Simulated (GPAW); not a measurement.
# AlP: convergence and level of theory in optics

Settings are changed, step by step, from a base run on AlP. The cell comes from an older database entry, whose edges can differ from later determinations, mostly by under a per cent.

Calculated with GPAW 26.7.0; DFT, LDA, plane-wave PAW (GPAW data sets), scalar-relativistic, RPA, optical limit.

This is a report of a sequence of runs, with most program output left out.

The database entry behind the starting cell differs from later determinations by our own check (0.1 to 0.3 % short, probably kX units), so it need not match the best structure at ambient conditions.

## 1. The starting structure

Symmetry: F-43m, No. 216, cubic system. Conventional cell: a = 5.451 Å, b = 5.451 Å, c = 5.451 Å, α = 90.00°, β = 90.00°, γ = 90.00°. P has 4 Al at 2.36 Å nearest. Nearest to Al lie 4 P at 2.36 Å. Farther neighbours are not listed.

## 2. Ground state

The self-consistent density comes first; it also tells whether there is a gap, which decides the occupations and the need for a Drude term.

This step: DFT, LDA, plane-wave PAW (GPAW data sets), scalar-relativistic, ground state (GPAW 26.7.0).

File gs.py:

```python
from ase import Atoms
from ase.dft.bandgap import bandgap
from gpaw import GPAW, PW, FermiDirac

atoms = Atoms(['P', 'Al'],
              cell=[[0.000000000000, 2.725500000000, 2.725500000000],
                    [2.725500000000, 0.000000000000, 2.725500000000],
                    [2.725500000000, 2.725500000000, 0.000000000000]],
              scaled_positions=[[0.750000000000, 0.750000000000, 0.750000000000],
                                [0.000000000000, 0.000000000000, 0.000000000000]],
              pbc=[True, True, True])
atoms.calc = GPAW(mode=PW(450), xc='LDA', kpts={'size': (7, 7, 7), 'gamma': True},
                  occupations=FermiDirac(0.05), maxiter=150, txt='gs.txt')
print('energy (eV)', atoms.get_potential_energy())
print('Fermi level (eV)', atoms.calc.get_fermi_level())
print('valence electrons', atoms.calc.get_number_of_electrons())
print('gap (eV)', bandgap(atoms.calc, output=None)[0])
print('direct gap (eV)', bandgap(atoms.calc, direct=True, output=None)[0])
atoms.calc.write('gs.gpw')
```

Run with:

```console
$ OMP_NUM_THREADS=1 python gs.py
```

The job ended after 3.7 s (1 thread of Arm Neoverse V1, shared host; peak memory 0.12 GiB).

This step gave:

```
energy                 : -11.39 eV
Fermi energy           : 4.891 eV
gap on the k-mesh      : 1.566 eV
direct gap on the mesh : 3.155 eV
electrons              : 8
```

There is a gap, 1.57 eV on this mesh (points off the mesh can give less), so no carriers' term is needed.

## 3. Bands for the response

At the fixed density, many empty bands are solved on the mesh of the response, since the spectrum sums over them.

This step: DFT, LDA, plane-wave PAW (GPAW data sets), scalar-relativistic, bands at fixed density (GPAW 26.7.0).

File nscf.py:

```python
from ase.dft.bandgap import bandgap
from gpaw import GPAW, FermiDirac

calc = GPAW('gs.gpw').fixed_density(kpts={'size': (16, 16, 16), 'gamma': True}, nbands=32, convergence={'bands': 26},
                                    occupations=FermiDirac(0.001), txt='nscf.txt')
print('gap (eV)', bandgap(calc, output=None)[0])
print('direct gap (eV)', bandgap(calc, direct=True, output=None)[0])
print('top band over the Fermi level (eV)', min(calc.get_eigenvalues(kpt=k)[25] for k in range(len(calc.get_ibz_k_points()))) - calc.get_fermi_level())
calc.write('full.gpw', mode='all')
```

Run with:

```console
$ OMP_NUM_THREADS=1 python nscf.py
```

Elapsed: 57 s, on 1 thread; peak memory 0.22 GiB.

Read-outs, printed or worked out from the files:

```
gap on the k-mesh : 1.436 eV
```

## 4. Dielectric function, RPA

Local fields let the induced charge screen the field inside the cell, which as a rule lowers ε, most along directions where the density is uneven.

This step: DFT, LDA, plane-wave PAW (GPAW data sets), scalar-relativistic, RPA, optical limit (GPAW 26.7.0).

File df.py:

```python
from gpaw.response.df import DielectricFunction

df = DielectricFunction('full.gpw', frequencies={'type': 'nonlinear', 'domega0': 0.03, 'omega2': 8},
                        ecut=50,
                        eta=0.15,
                        nbands=26,
                        txt='df.txt')
for direction in ['x']:
    df.get_dielectric_function(xc='RPA', direction=direction, filename=f'df_{direction}.csv')
```

Run with:

```console
$ OMP_NUM_THREADS=1 python df.py
```

Wall time 7.4 s (1 thread); peak memory 0.22 GiB.

This step gave:

* electronic dielectric constant ε∞, mean over x, y and z (by symmetry where fewer were run): 7.973
* main peak of Im epsilon, first axis: 4.362 eV
* centre of weight of the strongest loss peak in the window: 16.61 eV

Values under the direct gap are tails of Lorentzian lines. The Im ε, E ∥ x by photon energy; read off at these points:

| photon energy (eV) | Im ε, E ∥ x |
| --- | --- |
| 0.00 | 0 |
| 0.50 | 0.0463 |
| 1.00 | 0.100 |
| 1.50 | 0.173 |
| 2.00 | 0.289 |
| 2.50 | 0.515 |
| 3.00 | 1.17 |
| 3.50 | 5.39 |
| 4.00 | 15.0 |
| 4.38 | 23.1 |
| 4.50 | 21.8 |
| 5.00 | 12.7 |
| 5.50 | 12.0 |
| 6.00 | 9.64 |
| 6.50 | 5.87 |
| 7.00 | 4.72 |
| 7.50 | 4.05 |
| 8.00 | 3.40 |
| 8.50 | 2.58 |
| 9.00 | 2.33 |
| 9.50 | 1.96 |
| 10.00 | 1.60 |
| 10.50 | 1.31 |
| 11.00 | 1.13 |
| 11.50 | 0.871 |
| 12.00 | 0.707 |
| 12.50 | 0.624 |
| 13.00 | 0.574 |
| 13.50 | 0.415 |
| 14.00 | 0.388 |
| 14.50 | 0.368 |
| 15.00 | 0.336 |
| 15.50 | 0.314 |
| 16.00 | 0.303 |
| 16.50 | 0.324 |
| 17.00 | 0.296 |
| 17.50 | 0.248 |
| 18.00 | 0.242 |
| 18.50 | 0.228 |
| 19.00 | 0.170 |
| 19.50 | 0.166 |

The Im ε, E ∥ x has its highest peak at 4.38 eV. 

## 5. Tetrahedron sum

Tetrahedron integration interpolates energies linearly between mesh points.

Changes to df.py since step 4:

```diff
@@ -6,2 +6,3 @@
                         nbands=26,
+                        integrationmode='tetrahedron integration',
                         txt='df.txt')
```

Run with:

```console
$ OMP_NUM_THREADS=1 python df.py
```

Run time: 11 s. Hardware: 1 thread; peak memory 0.22 GiB.

This step gave:

| Quantity | Value |
| --- | --- |
| electronic dielectric constant ε∞, mean over x, y and z (by symmetry where fewer were run) | 7.908 |
| main peak of Im epsilon, first axis | 4.476 eV |

The tetrahedron sum gives smoother curves; where it departs from the point sum, at least one of the two isn't converged on this mesh.

The runs together. Im ε against photon energy; read off at these points:

```csv
photon energy (eV),base run,tetrahedron sum
0.00,0,0
0.50,0.0463,0.0444
1.00,0.100,0.0959
1.50,0.173,0.165
2.00,0.289,0.272
2.50,0.515,0.472
3.00,1.17,0.985
3.50,5.39,3.91
4.00,15.0,14.7
4.38,23.1,22.8
4.50,21.8,23.6
5.00,12.7,14.0
5.50,12.0,11.7
6.00,9.64,8.92
6.50,5.87,6.60
7.00,4.72,5.01
7.50,4.05,3.90
8.00,3.40,3.26
8.50,2.58,2.72
9.00,2.33,2.36
9.50,1.96,1.94
10.00,1.60,1.63
10.50,1.31,1.39
11.00,1.13,1.14
11.50,0.871,0.859
12.00,0.707,0.748
12.50,0.624,0.652
13.00,0.574,0.550
13.50,0.415,0.465
14.00,0.388,0.389
14.50,0.368,0.352
15.00,0.336,0.339
15.50,0.314,0.334
16.00,0.303,0.313
16.50,0.324,0.326
17.00,0.296,0.303
17.50,0.248,0.252
18.00,0.242,0.228
18.50,0.228,0.224
19.00,0.170,0.184
19.50,0.166,0.163
```

ε∞ goes from 7.97 to 7.91 and the main peak goes from 4.36 to 4.48 eV, at about the same cost with the bands' step included (this step alone took 11 s, against 7.4 s).

## 6. Local-field cutoff, 15 eV

The size of the dielectric matrix is changed.

File df.py:

```python
from gpaw.response.df import DielectricFunction

df = DielectricFunction('full.gpw', frequencies={'type': 'nonlinear', 'domega0': 0.03, 'omega2': 8},
                        ecut=15,
                        eta=0.15,
                        nbands=26,
                        txt='df.txt')
for direction in ['x']:
    df.get_dielectric_function(xc='RPA', direction=direction, filename=f'df_{direction}.csv')
```

Run with:

```console
$ OMP_NUM_THREADS=1 python df.py
```

It took 7 s on 1 thread; peak memory 0.2 GiB.

Read-outs, printed or worked out from the files:

| Item | Value |
| --- | --- |
| electronic dielectric constant ε∞, mean over x, y and z (by symmetry where fewer were run) | 9.030 |
| main peak of Im epsilon, first axis | 4.338 eV |
| centre of weight of the strongest loss peak in the window | 16.94 eV |

The local-field cutoff is low, so local fields may not be converged.

The runs together. Table of Im ε by photon energy; read off at these points:

```csv
photon energy (eV),base run,"local-field cutoff, 15 eV"
0.00,0,0
0.50,0.0463,0.0553
1.00,0.100,0.120
1.50,0.173,0.207
2.00,0.289,0.346
2.50,0.515,0.616
3.00,1.17,1.39
3.50,5.39,6.29
4.00,15.0,18.7
4.33,23.0,29.1
4.38,23.1,28.9
4.50,21.8,26.6
5.00,12.7,14.4
5.50,12.0,14.8
6.00,9.64,10.7
6.50,5.87,6.40
7.00,4.72,4.90
7.50,4.05,4.01
8.00,3.40,3.42
8.50,2.58,2.35
9.00,2.33,2.10
9.50,1.96,1.64
10.00,1.60,1.30
10.50,1.31,0.976
11.00,1.13,0.802
11.50,0.871,0.602
12.00,0.707,0.532
12.50,0.624,0.490
13.00,0.574,0.389
13.50,0.415,0.297
14.00,0.388,0.318
14.50,0.368,0.281
15.00,0.336,0.268
15.50,0.314,0.239
16.00,0.303,0.212
16.50,0.324,0.201
17.00,0.296,0.151
17.50,0.248,0.135
18.00,0.242,0.131
18.50,0.228,0.102
19.00,0.170,0.0824
19.50,0.166,0.0835
```

ε∞ goes from 7.97 to 9.03, the main peak goes from 4.36 to 4.34 eV and the centre of weight of the strongest loss peak goes from 16.6 to 16.9 eV, at about the same cost with the bands' step included (this step alone took 7 s, against 7.4 s).

## 7. Broadening, 0.3 eV

The broadening is typed; it stands in for lifetimes and for the finite mesh, and it sets peak heights.

Changes to df.py since step 6:

```diff
@@ -3,4 +3,4 @@
 df = DielectricFunction('full.gpw', frequencies={'type': 'nonlinear', 'domega0': 0.03, 'omega2': 8},
-                        ecut=15,
-                        eta=0.15,
+                        ecut=50,
+                        eta=0.3,
                         nbands=26,
```

Run with:

```console
$ OMP_NUM_THREADS=1 python df.py
```

The job ended after 7.5 s (1 thread; peak memory 0.22 GiB).

This step gave:

* electronic dielectric constant ε∞, mean over x, y and z (by symmetry where fewer were run): 7.953
* main peak of Im epsilon, first axis: 4.420 eV
* centre of weight of the strongest loss peak in the window: 16.62 eV

The runs together. Table of Im ε by photon energy; read off at these points:

| photon energy (eV) | base run | broadening, 0.3 eV |
| --- | --- | --- |
| 0.00 | 0 | 0 |
| 0.50 | 0.0463 | 0.0920 |
| 1.00 | 0.100 | 0.199 |
| 1.50 | 0.173 | 0.343 |
| 2.00 | 0.289 | 0.570 |
| 2.50 | 0.515 | 1.00 |
| 3.00 | 1.17 | 2.12 |
| 3.50 | 5.39 | 6.18 |
| 4.00 | 15.0 | 13.8 |
| 4.38 | 23.1 | 18.5 |
| 4.42 | 22.8 | 18.5 |
| 4.50 | 21.8 | 18.4 |
| 5.00 | 12.7 | 13.1 |
| 5.50 | 12.0 | 10.8 |
| 6.00 | 9.64 | 8.77 |
| 6.50 | 5.87 | 6.22 |
| 7.00 | 4.72 | 4.90 |
| 7.50 | 4.05 | 4.01 |
| 8.00 | 3.40 | 3.33 |
| 8.50 | 2.58 | 2.69 |
| 9.00 | 2.33 | 2.33 |
| 9.50 | 1.96 | 1.98 |
| 10.00 | 1.60 | 1.66 |
| 10.50 | 1.31 | 1.38 |
| 11.00 | 1.13 | 1.17 |
| 11.50 | 0.871 | 0.929 |
| 12.00 | 0.707 | 0.769 |
| 12.50 | 0.624 | 0.684 |
| 13.00 | 0.574 | 0.603 |
| 13.50 | 0.415 | 0.471 |
| 14.00 | 0.388 | 0.428 |
| 14.50 | 0.368 | 0.397 |
| 15.00 | 0.336 | 0.362 |
| 15.50 | 0.314 | 0.342 |
| 16.00 | 0.303 | 0.325 |
| 16.50 | 0.324 | 0.326 |
| 17.00 | 0.296 | 0.302 |
| 17.50 | 0.248 | 0.265 |
| 18.00 | 0.242 | 0.250 |
| 18.50 | 0.228 | 0.229 |
| 19.00 | 0.170 | 0.188 |
| 19.50 | 0.166 | 0.174 |

ε∞ goes from 7.97 to 7.95, the main peak goes from 4.36 to 4.42 eV and the centre of weight of the strongest loss peak stays at 16.6 eV, at about the same cost with the bands' step included (this step alone took 7.5 s, against 7.4 s).

## 8. Bootstrap kernel with scissors of 1 eV

A long-range kernel whose strength is iterated with ε.

This step: DFT, LDA, plane-wave PAW (GPAW data sets), scalar-relativistic, linear-response TDDFT with the bootstrap kernel, optical limit (GPAW 26.7.0).

File df.py:

```python
from gpaw.response.df import DielectricFunction

df = DielectricFunction('full.gpw', frequencies={'type': 'nonlinear', 'domega0': 0.03, 'omega2': 8},
                        ecut=50,
                        eta=0.15,
                        nbands=26,
                        eshift=1,
                        txt='df.txt')
for direction in ['x']:
    df.get_dielectric_function(xc='Bootstrap', direction=direction, filename=f'df_{direction}.csv')
```

Run with:

```console
$ OMP_NUM_THREADS=1 python df.py
```

Wall time 7.5 s (1 thread); peak memory 0.22 GiB.

Read-outs, printed or worked out from the files:

- electronic dielectric constant ε∞, mean over x, y and z (by symmetry where fewer were run): 7.626
- main peak of Im epsilon, first axis: 5.197 eV

The runs together. Table of Im ε by photon energy; read off at these points:

```
photon energy (eV)  base run  bootstrap kernel with scissors of 1 eV
              0.00         0                                       0
              0.50    0.0463                                  0.0326
              1.00     0.100                                  0.0690
              1.50     0.173                                   0.114
              2.00     0.289                                   0.176
              2.50     0.515                                   0.271
              3.00      1.17                                   0.440
              3.50      5.39                                   0.804
              4.00      15.0                                    2.03
              4.38      23.1                                    7.45
              4.50      21.8                                    11.6
              5.00      12.7                                    26.4
              5.17      10.4                                    28.8
              5.50      12.0                                    20.2
              6.00      9.64                                    9.90
              6.50      5.87                                    10.2
              7.00      4.72                                    7.85
              7.50      4.05                                    4.86
              8.00      3.40                                    3.98
              8.50      2.58                                    3.48
              9.00      2.33                                    3.00
              9.50      1.96                                    2.29
             10.00      1.60                                    2.11
             10.50      1.31                                    1.78
             11.00      1.13                                    1.47
             11.50     0.871                                    1.21
             12.00     0.707                                    1.05
             12.50     0.624                                   0.816
             13.00     0.574                                   0.670
             13.50     0.415                                   0.598
             14.00     0.388                                   0.552
             14.50     0.368                                   0.403
             15.00     0.336                                   0.378
             15.50     0.314                                   0.359
             16.00     0.303                                   0.330
             16.50     0.324                                   0.311
             17.00     0.296                                   0.300
             17.50     0.248                                   0.322
             18.00     0.242                                   0.293
             18.50     0.228                                   0.247
             19.00     0.170                                   0.242
             19.50     0.166                                   0.227
```

ε∞ goes from 7.97 to 7.63 and the main peak goes from 4.36 to 5.20 eV, at about the same cost with the bands' step included (this step alone took 7.5 s, against 7.4 s). Kernel and scissors change together here, so their effects are mixed.

## 9. Coarser mesh, 8×8×8

A change of the response mesh tests the sum over the zone.

This step: DFT, LDA, plane-wave PAW (GPAW data sets), scalar-relativistic, bands at fixed density (GPAW 26.7.0).

Changes to nscf.py since step 3:

```diff
@@ -3,3 +3,3 @@
 
-calc = GPAW('gs.gpw').fixed_density(kpts={'size': (16, 16, 16), 'gamma': True}, nbands=32, convergence={'bands': 26},
+calc = GPAW('gs.gpw').fixed_density(kpts={'size': (8, 8, 8), 'gamma': True}, nbands=32, convergence={'bands': 26},
                                     occupations=FermiDirac(0.001), txt='nscf.txt')
```

Run with:

```console
$ OMP_NUM_THREADS=1 python nscf.py
```

Run time: 12 s. Hardware: 1 thread; peak memory 0.15 GiB.

Against step 3 (now k-mesh 8×8×8), the gap on the k-mesh stays at 1.44 eV.

## 10. Dielectric function on the coarser mesh, 8×8×8

The spectrum is a sum over the zone, so the mesh is the first thing to converge.

This step: DFT, LDA, plane-wave PAW (GPAW data sets), scalar-relativistic, RPA, optical limit (GPAW 26.7.0).

File df.py:

```python
from gpaw.response.df import DielectricFunction

df = DielectricFunction('full.gpw', frequencies={'type': 'nonlinear', 'domega0': 0.03, 'omega2': 8},
                        ecut=50,
                        eta=0.15,
                        nbands=26,
                        txt='df.txt')
for direction in ['x']:
    df.get_dielectric_function(xc='RPA', direction=direction, filename=f'df_{direction}.csv')
```

Run with:

```console
$ OMP_NUM_THREADS=1 python df.py
```

The job ended after 3 s (1 thread; peak memory 0.21 GiB).

Read-outs, printed or worked out from the files:

- electronic dielectric constant ε∞, mean over x, y and z (by symmetry where fewer were run): 8.217
- centre of weight of the strongest loss peak in the window: 16.68 eV

The sum runs over mesh points 0.25 Å⁻¹ apart with no interpolation, so peaks are partly noise of the mesh and static values carry its error.

The Im ε has structure finer than the step of the table below, so its rows give means over 1 eV, whole bins alone (the curve runs from 0 to 19.9 eV). Peaks (eV: height): base run 4.4: 23.1; dielectric function on the coarser mesh, 8×8×8 4.3: 29.2, 5.6: 13.2.

The runs together. Im ε against photon energy; means over each step:

```
photon energy (eV)  base run  dielectric function on the coarser mesh, 8×8×8
                 1     0.103                                           0.114
                 2     0.307                                           0.356
                 3      1.70                                            2.78
                 4      15.3                                            17.4
                 5      14.8                                            11.0
                 6      8.84                                            10.6
                 7      4.88                                            5.18
                 8      3.22                                            2.42
                 9      2.25                                            2.42
                10      1.61                                            1.78
                11      1.12                                            1.08
                12     0.713                                           0.713
                13     0.562                                           0.509
                14     0.394                                           0.450
                15     0.336                                           0.354
                16     0.310                                           0.286
                17     0.291                                           0.289
                18     0.240                                           0.231
                19     0.179                                           0.207
```

ε∞ goes from 7.97 to 8.22 and the centre of weight of the strongest loss peak goes from 16.6 to 16.7 eV, in 24 % of the base run's time with the bands' step included (this step alone took 3 s, against 7.4 s).

## 11. Cost and result

Times include the step that made the bands; memory is that of the last step alone.

Times are for 1 thread of Arm Neoverse V1, shared host. The runs compared:

```csv
no.,run,"electronic dielectric constant ε∞, mean over x, y and z (by symmetry where fewer were run)",time,memory (GiB)
1,"dielectric function, RPA",7.973,64 s,0.22
2,tetrahedron sum,7.908,68 s,0.22
3,"local-field cutoff, 15 eV",9.030,64 s,0.2
4,"broadening, 0.3 eV",7.953,64 s,0.22
5,bootstrap kernel with scissors of 1 eV,7.626,64 s,0.22
6,"dielectric function on the coarser mesh, 8×8×8 (k not converged)",8.217,15 s,0.21
```

## 12. Summary of results

```json
{
 "electronic dielectric constant ε∞, mean over x, y and z (by symmetry where fewer were run) (RPA)": "7.97",
 "main peak of Im epsilon, first axis": "4.36 eV",
 "centre of weight of the strongest loss peak in the window, first axis": "16.6 eV"
}
```

In words: ε∞ moves most in “local-field cutoff, 15 eV” (+13 %), “bootstrap kernel with scissors of 1 eV” (-4 %) and “dielectric function on the coarser mesh, 8×8×8” (+3 %). It changes by under 1 % in “tetrahedron sum” and “broadening, 0.3 eV”. On the mesh the gap is 1.44 eV and the least direct gap 3.16 eV, so on this mesh the band edges lie at different points. Across the runs of step 11 the electronic dielectric constant ε∞, mean over x, y and z (by symmetry where fewer were run) runs from 7.63 (bootstrap kernel with scissors of 1 eV) to 9.03 (local-field cutoff, 15 eV), while the wall time spans a factor of 4.4. In the base spectrum excitons and phonon-assisted transitions are missing; LDA gaps are as a rule too small, which pulls the onset down and ε∞ up. Long-range and bootstrap kernels model the attraction of electron and hole only roughly. The sum runs over mesh points, so small or evenly spaced maxima can still be ripples of the mesh.

[Machine, clock and banner lines and Python warnings are left out of the logs.]

[Logs are printed without paths, hosts, clocks, repeated set-up lines and the standing remarks that a program may print on its own settings, such as how far it seeks lower states.]

[Hosts, paths, dates, database ids (printed as entryN), source tags and the programs' standing remarks are cut or masked in the printed files.]
